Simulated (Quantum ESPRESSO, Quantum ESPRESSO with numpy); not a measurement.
## CeO2: Seebeck coefficient, 300 K against p-type doping, fitted and tested on a withheld row

System: CeO2, 1 Ce and 2 O in the cell, space group Fm-3m. Cell as run: a = 3.867, b = 3.867, c = 3.867 Å, angles 60.0, 60.0, 60.0°, 3 atoms. From the study “CeO2: band edges, effective masses and transport”.

Method: DFT PBE, scalar-relativistic, plane waves, SSSP efficiency pseudopotentials (Quantum ESPRESSO 7.5). Settings shared by all rows: cutoff 60 Ry. Semilocal functionals usually give gaps that are too small, and light masses that are too light along with them. Spin–orbit coupling is left out, which can shift and split bands of the heavier elements. The run has no spin, although the cell holds d or f elements that can carry moments.

Mean of the diagonal.

Computed values, one withheld:

| p-type doping (cm⁻³) | Seebeck coefficient, 300 K (μV/K) |
| --- | --- |
| 1.000e17 | 966.8 |
| 1.000e18 | 768.4 |
| 3.000e18 | 673.7 |
| 1.000e19 | 570.1 |
| 3.000e19 | 475.7 |
| 1.000e20 | ? |
| 3.000e20 | 280.7 |
| 1.000e21 | 185.1 |

Q: Choose a law, fit it, and give the withheld Seebeck coefficient, 300 K (p-type doping = 1.000e20 cm⁻³).

**Law.** For a non-degenerate semiconductor the Seebeck coefficient moves by (k/e) ln 10 = 198 μV/K for each decade of carriers, a straight line in log10 n. Only rows with |S| over 200 μV/K (a picked bound, near the onset of degeneracy) and past any maximum of |S| are used. In symbols, S = c0 + c1 log10 n, with Seebeck coefficient, 300 K in μV/K.

**Fit.** Least squares on 6 rows: the means are 18.7385 for log10 n and 622.567 for the value; the sums about the means are Sxx = 7.27229 and Sxy = -1436.04. So c1 = Sxy/Sxx = -197.467 and c0 = 622.567 − c1 × 18.7385 = 4322.79.

| p-type doping (cm⁻³) | log10 n | computed | fit | computed − fit |
| --- | --- | --- | --- | --- |
| 1.000e17 | 17 | 966.8 | 965.85 | 0.95 |
| 1.000e18 | 18 | 768.4 | 768.38 | 0.02 |
| 3.000e18 | 18.477 | 673.7 | 674.19 | -0.49 |
| 1.000e19 | 19 | 570.1 | 570.92 | -0.82 |
| 3.000e19 | 19.477 | 475.7 | 476.73 | -1.03 |
| 3.000e20 | 20.477 | 280.7 | 279.26 | 1.44 |

The slope is -197 μV/K a decade, 100 % of the non-degenerate 198.

**Prediction.** At p-type doping = 1.000e20 cm⁻³, log10 n = 20, so the law predicts 373.45 μV/K. The computed value is 372.8 μV/K, 0.65 below the prediction (0.2 % of it). The row lies between fitted rows, so this is an interpolation. The miss is smaller than the rms residual of the fit, 0.91.

Wall times in the study that this comes from, which may hold more runs than are used here (Quantum ESPRESSO's pw.x, PBE, CeO2, 3 atoms, cutoff 60 Ry), all on 4 MPI ranks of Intel Xeon Platinum 8488C (Sapphire Rapids), shared host:

| run | k-mesh | dense mesh | runs | wall time |
| --- | --- | --- | --- | --- |
| SCF | 6×6×6 | – | 1 | 33 s |
| cell relaxation | 8×8×8 | – | 1 | 4.4 min |
| SCF | 8×8×8 | – | 1 | 62 s |
| states at fixed density | 18×18×18 | 18×18×18 | 1 | 24 s |
| bands at fixed density | – | – | 4 | 4.7 to 20 s each |

Each time is that of one step. Some steps read the files of earlier runs, which need not all be listed here.

[Hosts, paths, dates, database ids (printed as entryN), source tags and the programs' standing remarks are cut or masked in the printed files.]
